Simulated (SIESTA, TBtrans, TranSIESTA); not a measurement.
# Transport through point contact of two Ag(111) tips, apexes (Ag and Ag) 3.28 Å apart as built, 3 x 3 cell (relaxed at zero bias, lead layers held), part 2 of 4

The experiment to be met: in break junctions of the monovalent metals, Ag among them, the last plateau before tunnelling lies close to 1 G0 and is taken as a one-atom contact (Quantum properties of atomic-sized conductors (review, 2002), arXiv cond-mat/0208239). A study of how the conductance of point contact of two Ag(111) tips, apexes (Ag and Ag) 3.28 Å apart as built, 3 x 3 cell (relaxed at zero bias, lead layers held) changes with the level of theory. The current runs along the third cell vector; the first and last atoms are layers of the leads.

SIESTA 5.4.2, TBtrans 5.4.2 and TranSIESTA 5.4.2; PBE, numerical atomic orbitals (SZP), PseudoDojo norm-conserving files converted to PSML; other levels are named step by step (the session's first sound run).

So far. Step 2 (Relaxation with the leads held): The path lists 10 of the run's 20 geometries, picked evenly, with step numbers rebuilt afterwards that can be off by one. From the first geometry to the last the energy changes by -0.711 eV. Step 3 (The electrode): SIESTA lists orbital radii in bohr. The longest on the lead's atoms, 6.90 bohr, is 3.65 Å, so two such orbitals overlap up to 7.30 Å; the nearest atoms of layers two apart are 9.73 Å apart.

### Step 4. The junction at zero bias, case PBE, SZP, periodic

This step: PBE, numerical atomic orbitals (SZP), PseudoDojo norm-conserving files converted to PSML; periodic run of the junction (SIESTA 5.4.2).

System of this step: point contact of two Ag(111) tips, apexes (Ag and Ag) 3.28 Å apart as built, 3 x 3 cell as built, then relaxed. The cell holds 71 atoms: 71 Ag. Its edges and angles: a = 8.803 Å, b = 8.803 Å, c = 27.000 Å, α = 90.0°, β = 90.0°, γ = 60.0°. Regions: left electrode layer, 27 atoms (27 Ag); scattering region, 17 atoms (17 Ag); right electrode layer, 27 atoms (27 Ag). The structure's axis is c.

The junction runs as a periodic cell, and its Hamiltonian is saved for the transmission.

File DEV.fdf:

```
SystemLabel DEV
NumberOfAtoms 71
NumberOfSpecies 1
%block ChemicalSpeciesLabel
  1 47 Ag
%endblock ChemicalSpeciesLabel
LatticeConstant 1.0 Ang
%block LatticeVectors
  8.803479 0.000000 0.000000
  4.401740 7.624037 0.000000
  0.000000 0.000000 27.000436
%endblock LatticeVectors
AtomicCoordinatesFormat Ang
%block AtomicCoordinatesAndAtomicSpecies
  0.000000 0.000000 1.198002 1
  1.467247 2.541346 1.198002 1
  2.934493 5.082691 1.198002 1
  2.934493 0.000000 1.198002 1
  4.401740 2.541346 1.198002 1
  5.868986 5.082691 1.198002 1
  5.868986 0.000000 1.198002 1
  7.336233 2.541346 1.198002 1
  8.803479 5.082691 1.198002 1
  1.467247 0.847115 3.594005 1
  2.934493 3.388461 3.594005 1
  4.401740 5.929806 3.594005 1
  4.401740 0.847115 3.594005 1
  5.868986 3.388461 3.594005 1
  7.336233 5.929806 3.594005 1
  7.336233 0.847115 3.594005 1
  8.803479 3.388461 3.594005 1
  10.270726 5.929806 3.594005 1
  2.934493 1.694230 5.990009 1
  4.401740 4.235576 5.990009 1
  5.868986 6.776922 5.990009 1
  5.868986 1.694230 5.990009 1
  7.336233 4.235576 5.990009 1
  8.803479 6.776922 5.990009 1
  8.803479 1.694230 5.990009 1
  10.270726 4.235576 5.990009 1
  11.737973 6.776922 5.990009 1
  4.462582 2.576470 8.179332 1
  7.288700 2.574923 8.178274 1
  5.874298 5.024735 8.178274 1
  5.876087 3.392560 10.374734 1
  5.869605 3.388819 14.211002 1
  4.462414 2.576376 16.420628 1
  7.277431 2.573133 16.420408 1
  5.867115 5.015874 16.420408 1
  2.934493 1.694230 18.614423 1
  4.401740 4.235576 18.614423 1
  5.868986 6.776922 18.614423 1
  5.868986 1.694230 18.614423 1
  7.336233 4.235576 18.614423 1
  8.803479 6.776922 18.614423 1
  8.803479 1.694230 18.614423 1
  10.270726 4.235576 18.614423 1
  11.737973 6.776922 18.614423 1
  0.000000 0.000000 21.010427 1
  1.467247 2.541346 21.010427 1
  2.934493 5.082691 21.010427 1
  2.934493 0.000000 21.010427 1
  4.401740 2.541346 21.010427 1
  5.868986 5.082691 21.010427 1
  5.868986 0.000000 21.010427 1
  7.336233 2.541346 21.010427 1
  8.803479 5.082691 21.010427 1
  1.467247 0.847115 23.406430 1
  2.934493 3.388461 23.406430 1
  4.401740 5.929806 23.406430 1
  4.401740 0.847115 23.406430 1
  5.868986 3.388461 23.406430 1
  7.336233 5.929806 23.406430 1
  7.336233 0.847115 23.406430 1
  8.803479 3.388461 23.406430 1
  10.270726 5.929806 23.406430 1
  2.934493 1.694230 25.802434 1
  4.401740 4.235576 25.802434 1
  5.868986 6.776922 25.802434 1
  5.868986 1.694230 25.802434 1
  7.336233 4.235576 25.802434 1
  8.803479 6.776922 25.802434 1
  8.803479 1.694230 25.802434 1
  10.270726 4.235576 25.802434 1
  11.737973 6.776922 25.802434 1
%endblock AtomicCoordinatesAndAtomicSpecies
XC.Functional GGA
XC.Authors PBE
PAO.BasisSize SZP
PAO.EnergyShift 0.01 Ry
PAO.SplitNorm 0.15
Mesh.Cutoff 300 Ry
ElectronicTemperature 300 K
Spin non-polarized
MaxSCFIterations 200
SCF.MustConverge true
SCF.DM.Tolerance 0.0001
SCF.H.Tolerance 0.001 eV
SCF.Mixer.Method Pulay
SCF.Mixer.Weight 0.05
SCF.Mixer.History 10
WriteMullikenPop 1
%block kgrid.MonkhorstPack
  4 0 0 0.0
  0 4 0 0.0
  0 0 2 0.0
%endblock kgrid.MonkhorstPack
%block TS.Elecs
  Left
  Right
%endblock TS.Elecs
%block TS.Elec.Left
  HS ELEC.TSHS
  chemical-potential Left
  semi-inf-direction -A3
  electrode-position 1
  bulk false
  Eta 0.0001 eV
  Out-of-core true
  tbt.Out-of-core false
%endblock TS.Elec.Left
%block TS.Elec.Right
  HS ELEC.TSHS
  chemical-potential Right
  semi-inf-direction +A3
  electrode-position end -1
  bulk false
  Eta 0.0001 eV
  Out-of-core true
  tbt.Out-of-core false
%endblock TS.Elec.Right
%block TS.ChemPots
  Left
  Right
%endblock TS.ChemPots
%block TS.ChemPot.Left
  mu V/2
  contour.eq
    begin
      C-Left
      T-Left
    end
%endblock TS.ChemPot.Left
%block TS.Contour.C-Left
  part circle
  from -110.0 eV + V/2 to -10 kT + V/2
  points 40
  method g-legendre
%endblock TS.Contour.C-Left
%block TS.Contour.T-Left
  part tail
  from prev to inf
  points 10
  method g-fermi
%endblock TS.Contour.T-Left
%block TS.ChemPot.Right
  mu -V/2
  contour.eq
    begin
      C-Right
      T-Right
    end
%endblock TS.ChemPot.Right
%block TS.Contour.C-Right
  part circle
  from -110.0 eV - V/2 to -10 kT - V/2
  points 40
  method g-legendre
%endblock TS.Contour.C-Right
%block TS.Contour.T-Right
  part tail
  from prev to inf
  points 10
  method g-fermi
%endblock TS.Contour.T-Right
TS.Elecs.Neglect.Principal true
TS.Contours.Eq.Pole 2.5 eV
%block TS.Contours.nEq
  neq
%endblock TS.Contours.nEq
%block TS.Contour.nEq.neq
  part line
  from -|V|/2 - 5 kT to |V|/2 + 5 kT
  delta 0.02 eV
  method mid-rule
%endblock TS.Contour.nEq.neq
SaveElectrostaticPotential true
DM.UseSaveDM true
SolutionMethod diagon
TS.HS.Save true
```

Started as:

```
> OMP_NUM_THREADS=1 mpirun -n 8 siesta DEV.fdf > periodic.scf0.out
```

What it wrote:

```text
[set-up: chosen lines alone; mixer, timer, moment and ruler lines and repeats of a warning are left out throughout]
                           *  WELCOME TO SIESTA  *
reinit: Reading from file DEV.fdf
reinit: System Label: DEV
Semicore shell(s) with  8 electrons included in the valence for Ag
# WARNING: This information might be incomplete!
siesta: System type = bulk
initatomlists: Number of atoms, orbitals, and projectors:     71   923  1278
redata: Spin configuration                          = none
redata: Mesh Cutoff                                 =   300.0000 Ry
redata: Max. number of SCF Iter                     =      200
Total number of electrons:  1349.000000
siesta: k-grid: Number of k-points = 23
Attempting to read DM from file... Failed...
InitMesh: MESH = 80 x 80 x 288 = 1843200
InitMesh: Mesh cutoff (required, used) =   300.000   304.307 Ry
[...]
iscf     Eharris(eV)        E_KS(eV)     FreeEng(eV)     dDmax    Ef(eV) dHmax(eV)
   scf:    1  -298648.689773  -299147.795690  -299147.865455  0.672860 -0.485699 34.854644
   scf:    2  -298845.005073  -299173.991992  -299174.035904  0.198132 -1.125259 33.779345
   scf:    3  -299295.033685  -299287.908832  -299287.992261  0.098236 -1.064869 10.797834
   scf:    4  -299372.294955  -299335.451895  -299335.516903  0.072842 -1.662268 11.712626
   scf:    5  -299355.597207  -299346.686970  -299346.741281  0.016402 -1.786467  9.615600
   scf:    6  -299389.494455  -299379.608312  -299379.654366  0.124439 -2.573556  5.519211
   scf:    7  -299383.274848  -299381.785601  -299381.831647  0.005335 -2.549687  2.797072
   scf:    8  -299378.117116  -299381.851193  -299381.901262  0.020866 -2.526990  3.433770
   scf:    9  -299383.198097  -299383.132236  -299383.182514  0.014524 -2.525251  0.659561
   scf:   10  -299383.135342  -299383.138227  -299383.188658  0.002904 -2.522430  0.620143
   scf:   11  -299382.830286  -299383.075298  -299383.126088  0.020865 -2.542573  1.023657
   scf:   12  -299383.005675  -299383.152274  -299383.203374  0.012118 -2.523609  0.490700
   scf:   13  -299383.179656  -299383.169170  -299383.220339  0.004885 -2.523883  0.373727
   scf:   14  -299383.185769  -299383.180174  -299383.231487  0.000801 -2.530731  0.129753
   scf:   15  -299383.182662  -299383.181704  -299383.232915  0.001145 -2.532261  0.055483
   scf:   16  -299383.182083  -299383.182032  -299383.233220  0.000415 -2.534434  0.024086
   scf:   17  -299383.181967  -299383.182101  -299383.233275  0.001273 -2.536634  0.034499
   scf:   18  -299383.182222  -299383.182196  -299383.233354  0.000550 -2.536318  0.006604
   scf:   19  -299383.182305  -299383.182253  -299383.233379  0.000188 -2.537537  0.002438
   scf:   20  -299383.182267  -299383.182260  -299383.233382  0.000052 -2.537814  0.001114
   scf:   21  -299383.182263  -299383.182262  -299383.233383  0.000013 -2.537830  0.001379
   scf:   22  -299383.182266  -299383.182264  -299383.233383  0.000007 -2.537906  0.001226
   scf:   23  -299383.182291  -299383.182278  -299383.233384  0.000026 -2.538242  0.000419
SCF Convergence by DM+H criterion
max |DM_out - DM_in|         :     0.0000260618
max |H_out - H_in|      (eV) :     0.0004192319
SCF cycle converged after 23 iterations
[...]
siesta: E_KS(eV) =          -299383.1823
[...]
Max    0.433106    constrained
[...]
siesta: Final energy (eV):
siesta:  Band Struct. =  -43436.493189
siesta:       Kinetic =  102066.728656
siesta:       Hartree =  523862.301632
siesta:         Edftu =       0.000000
siesta:       Eso     =       0.000000
siesta:    Ext. field =       0.000000
siesta:         Exch. =  -42243.761461
siesta:         Corr. =   -2436.743364
siesta:     Bulk bias =       0.000000
siesta:   Exch.-corr. =  -44680.504824
siesta:  Ion-electron =-1155853.118237
siesta:       Ion-ion =  275221.410495
siesta:       Ekinion =       0.000000
siesta: D3 dispersion =       0.000000
siesta:         Total = -299383.182278
siesta:         Fermi =      -2.538242
[...]
WARNING: BASIS_ENTHALPY and BASIS_HARRIS_ENTHALPY files are deprecated. They will be removed in future releases.
[...]
dhscf: Vacuum level (max, mean) =    1.171964    0.913850 eV
[...]
Job completed
Job completed
```

It took 12 min on 8 MPI ranks of Arm Neoverse N1, shared host; peak memory 2 GiB.

This step gave:

```
free energy  : -299383.2334 eV
Fermi energy : -2.538 eV
orbitals     : 923
```

This run is periodic; the leads' self-energies come in only at the next step. The largest force on an atom between the electrode layers is 0.58 eV/Å; atoms there that the relaxation held count too.

### Step 5. T(E) at 0 V, case PBE, SZP, periodic

This step: PBE, numerical atomic orbitals (SZP), PseudoDojo norm-conserving files converted to PSML; Hamiltonian of the periodic cell between leads' self-energies (TBtrans 5.4.2).

T(E) comes from the Green function of the saved Hamiltonian with both leads attached, energy by energy.

File TBT.fdf:

```
TS.Voltage 0 eV
TBT.HS DEV.TSHS
%block TBT.k
  4 0 0 0.0
  0 4 0 0.0
  0 0 1 0.0
%endblock TBT.k
%block TBT.Contour.line
  from -1.02 eV to 1.02 eV
  delta 0.04 eV
  method mid-rule
%endblock TBT.Contour.line
TBT.T.Bulk true
TBT.DOS.Gf true
TBT.T.Eig 5
TBT.Elecs.Eta 0.0001 eV
%include DEV.fdf
```

Started as:

```
> OMP_NUM_THREADS=1 mpirun -n 8 tbtrans TBT.fdf > periodic.tbt0.out
```

What it wrote:

```text
[set-up: chosen lines alone; mixer, timer, moment and ruler lines and repeats of a warning are left out throughout]
                           *  WELCOME TO TBtrans  *
reinit: Reading from file TBT.fdf
reinit: System Label: DEV
tbt: Number of transport k-points = 10
tbt: Electronic temperature (reference)             =  300.0000 K
tbt: No applied bias
tbt:           >> Electrodes <<
tbt: >> Left
tbt:   Chemical shift                               =    0.000000 eV
tbt:   Electronic temperature                       =  300.000000 K
tbt:   Electrode self-energy imaginary Eta          =  0.1000E-03 eV
tbt: >> Right
tbt:   Chemical shift                               =    0.000000 eV
tbt:   Electronic temperature                       =  300.000000 K
tbt:   Electrode self-energy imaginary Eta          =  0.1000E-03 eV
ts:              >> TBtrans contour <<
 Left principal cell is perfect!
 Right principal cell is perfect!
Region (17): [A]-device
  [ 28 -- 44 ]
  [ 1 -- 27 ]
  [ 28 -- 31 ]
  [ 45 -- 71 ]
  [ 32 -- 44 ]
Region (2): [TRI] device region
tbt: [memory] sum of electrode and sparse: 30.667 MB
tbt: Estimated file size of DEV.TBT.nc: 1.822 MB
[...]
Currents (ensure entire Fermi function window):
Left -> Right, V [V] / I [A]:  0.00000     V /  0.00000     A
Left -> Right, V [V] / P [W]:  0.00000     V /  0.00000     W
```

It took 8.3 min on 8 MPI ranks; peak memory 0.81 GiB.

Numbers from this step:

```
transmission at the Fermi level : 0.5538
open channels of the lead       : 7.685
conductance                     : 0.5551 G₀
```

One spin. Table of transmission by energy, zero at the Fermi level:

energy (eV), transmission and a bar from the least value:
```
   -1.000      0.165 
   -0.960      0.176 #
   -0.880      0.198 ##
   -0.840      0.209 ###
   -0.800      0.222 ###
   -0.720      0.248 #####
   -0.680      0.262 ######
   -0.640      0.277 #######
   -0.560      0.312 #########
   -0.520      0.331 ##########
   -0.440      0.377 #############
   -0.400      0.399 ##############
   -0.360      0.424 ###############
   -0.280      0.476 ##################
   -0.240      0.500 ####################
   -0.200      0.512 #####################
   -0.120      0.554 #######################
   -0.080      0.523 #####################
   -0.040      0.537 ######################
    0.000      0.554 #######################
    0.040      0.571 ########################
    0.080      0.589 #########################
    0.120      0.606 ##########################
    0.200      0.639 ############################
    0.240      0.655 #############################
    0.280      0.672 ##############################
    0.360      0.456 #################
    0.400      0.450 #################
    0.440      0.453 #################
    0.520      0.468 ##################
    0.560      0.477 ##################
    0.640      0.497 ####################
    0.680      0.507 ####################
    0.720      0.517 #####################
    0.800      0.537 ######################
    0.840      0.548 #######################
    0.880      0.558 #######################
    0.960      0.577 ########################
    1.000      0.585 #########################
```

At the mean Fermi level; k in fractions of b1, b2. Transmission by k:

```
   k1         k2  weight       t
-0.25  -5.91e-18   0.125  0.6769
    0          0  0.0625  0.0348
  0.5   1.18e-17  0.0625  0.5379
-0.25       0.25   0.125   0.525
    0       0.25   0.125  0.6769
 0.25       0.25   0.125   0.677
  0.5       0.25   0.125  0.5253
-0.25        0.5   0.125  0.5253
    0        0.5  0.0625  0.5379
  0.5        0.5  0.0625   0.538
```

One spin. Open channels of the lead against energy, zero at the Fermi level:

```
energy (eV)  open channels of the lead
     -1.000                       5.69
     -0.960                       5.69
     -0.880                       5.69
     -0.840                       5.69
     -0.800                       5.69
     -0.720                       5.69
     -0.680                       5.69
     -0.640                       5.69
     -0.560                       6.06
     -0.520                       6.06
     -0.440                       6.81
     -0.400                       6.81
     -0.360                       6.81
     -0.280                       7.56
     -0.240                       7.56
     -0.200                       7.56
     -0.120                       7.69
     -0.080                       7.69
     -0.040                       7.69
      0.000                       7.69
      0.040                       7.69
      0.080                       7.69
      0.120                       7.69
      0.200                       7.69
      0.240                       7.69
      0.280                       7.69
      0.360                       7.31
      0.400                       7.31
      0.440                       7.31
      0.520                       7.31
      0.560                       7.31
      0.640                       7.31
      0.680                       7.31
      0.720                       7.31
      0.800                       7.31
      0.840                       7.31
      0.880                       7.31
      0.960                       7.31
      1.000                       7.31
```

The eigenchannel transmission by energy, zero at the Fermi level:

```
energy (eV)  channel 1  channel 2  channel 3
     -1.000      0.165     4.2e-5     3.3e-5
     -0.920      0.186     5.2e-5     4.1e-5
     -0.800      0.222     7.4e-5     5.6e-5
     -0.720      0.248     9.4e-5     7.0e-5
     -0.600      0.293     1.4e-4     9.5e-5
     -0.520      0.331     1.7e-4     1.1e-4
     -0.440      0.377     2.0e-4     1.4e-4
     -0.320      0.451     2.5e-4     1.9e-4
     -0.240      0.499     3.1e-4     2.4e-4
     -0.160      0.490     3.7e-4     3.0e-4
     -0.040      0.536     5.1e-4     4.2e-4
      0.000      0.553     5.6e-4     4.7e-4
      0.040      0.570     6.1e-4     5.2e-4
      0.160      0.621     8.0e-4     7.2e-4
      0.240      0.654     9.3e-4     8.9e-4
      0.320      0.515    0.00114     7.1e-4
      0.440      0.451    0.00153     9.2e-4
      0.520      0.465    0.00188    0.00111
      0.600      0.483    0.00231    0.00131
      0.720      0.512    0.00314    0.00168
      0.800      0.532    0.00382    0.00195
      0.920      0.560    0.00509    0.00240
      1.000      0.576    0.00609    0.00268
```

The conductance is 0.555 G0. At the Fermi level one eigenchannel carries it, with T = 0.55 (means over the transverse mesh). By hand: With G0 = 2e²/h = 77.48 µS, G = 0.555 × 77.48 µS = 43.0 µS, a resistance of 23.2 kΩ a cell.

### Step 6. The junction at zero bias, case basis SZ

This step: PBE, numerical atomic orbitals (SZ), PseudoDojo norm-conserving files converted to PSML; periodic run of the junction (SIESTA 5.4.2).

Changed here: basis SZ. A smaller basis is cheaper as a rule and a larger one more complete; the conductance shows what that is worth. The electrode was run again at this level first.

DEV.fdf: that of step 4 with these lines changed.

```diff
@@ -88,3 +88,3 @@
 XC.Authors PBE
-PAO.BasisSize SZP
+PAO.BasisSize SZ
 PAO.EnergyShift 0.01 Ry
```

Started as:

```
> OMP_NUM_THREADS=1 mpirun -n 8 siesta DEV.fdf > sz.scf0.out
```

What it wrote:

```text
[...]
initatomlists: Number of atoms, orbitals, and projectors:     71   710  1278
siesta: k-grid: Number of k-points = 23
Attempting to read DM from file... Failed...
InitMesh: MESH = 80 x 80 x 288 = 1843200
[...]
iscf     Eharris(eV)        E_KS(eV)     FreeEng(eV)     dDmax    Ef(eV) dHmax(eV)
[...]
scf:   14  -299173.212410  -299173.212402  -299173.242850  0.000104  0.563433  0.020206
   scf:   15  -299173.212435  -299173.212432  -299173.242871  0.000374  0.563807  0.004097
   scf:   16  -299173.212433  -299173.212433  -299173.242872  0.000125  0.563854  0.000608
   scf:   17  -299173.212434  -299173.212434  -299173.242872  0.000005  0.563865  0.000569
[...]
SCF Convergence by DM+H criterion
max |DM_out - DM_in|         :     0.0000052541
max |H_out - H_in|      (eV) :     0.0005685693
SCF cycle converged after 17 iterations
siesta:         Total = -299173.212434
siesta:         Fermi =       0.563865
dhscf: Vacuum level (max, mean) =    1.211750    1.149944 eV
Job completed
```

Elapsed: 4.8 min, on 8 MPI ranks; peak memory 1.6 GiB.

### Step 7. Transmission at zero bias, case basis SZ

This step: PBE, numerical atomic orbitals (SZ), PseudoDojo norm-conserving files converted to PSML; Hamiltonian of the periodic cell between leads' self-energies (TBtrans 5.4.2).

TBT.fdf is that of step 5.

Started as:

```
> OMP_NUM_THREADS=1 mpirun -n 8 tbtrans TBT.fdf > sz.tbt0.out
```

What it wrote:

```text
[set-up: chosen lines alone; mixer, timer, moment and ruler lines and repeats of a warning are left out throughout]
                           *  WELCOME TO TBtrans  *
reinit: Reading from file TBT.fdf
reinit: System Label: DEV
tbt: Number of transport k-points = 10
tbt: Electronic temperature (reference)             =  300.0000 K
tbt: No applied bias
tbt:           >> Electrodes <<
tbt: >> Left
tbt:   Chemical shift                               =    0.000000 eV
tbt:   Electronic temperature                       =  300.000000 K
[...]
tbt:   Electronic temperature                       =  300.000000 K
tbt:   Electrode self-energy imaginary Eta          =  0.1000E-03 eV
ts:              >> TBtrans contour <<
 Left principal cell is perfect!
 Right principal cell is perfect!
Region (17): [A]-device
  [ 28 -- 44 ]
  [ 1 -- 27 ]
  [ 28 -- 31 ]
  [ 45 -- 71 ]
  [ 32 -- 44 ]
Region (2): [TRI] device region
tbt: [memory] sum of electrode and sparse: 15.111 MB
tbt: Estimated file size of DEV.TBT.nc: 1.406 MB
[...]
Currents (ensure entire Fermi function window):
Left -> Right, V [V] / I [A]:  0.00000     V /  0.00000     A
Left -> Right, V [V] / P [W]:  0.00000     V /  0.00000     W
```

Elapsed: 4 min, on 8 MPI ranks; peak memory 0.56 GiB.

One spin. Table of transmission by energy, zero at the Fermi level:

```
energy (eV)  transmission
     -1.000         0.278
     -0.920         0.287
     -0.800         0.299
     -0.720         0.307
     -0.600         0.317
     -0.520         0.323
     -0.440         0.329
     -0.320         0.338
     -0.240         0.343
     -0.160         0.347
     -0.040         0.352
      0.000         0.354
      0.040         0.356
      0.160         0.360
      0.240         0.362
      0.320         0.365
      0.440         0.368
      0.520         0.370
      0.600         0.372
      0.720         0.376
      0.800         0.379
      0.920         0.383
      1.000         0.387
```

The conductance is 0.354 G0, 0.64 times that of the case PBE, SZP, periodic. At the Fermi level one eigenchannel carries it, with T = 0.35 (means over the transverse mesh).

(Continued in part 3 of 4.)

[Logs are printed without paths, hosts, clocks, repeated set-up lines and the standing remarks that a program may print on its own settings, such as how far it seeks lower states.]

[Hosts, paths, dates, database ids (printed as entryN), source tags and the programs' standing remarks are cut or masked in the printed files.]

[The hand estimate by Mott's formula is printed only where it lies within 25 % of the full integral.]
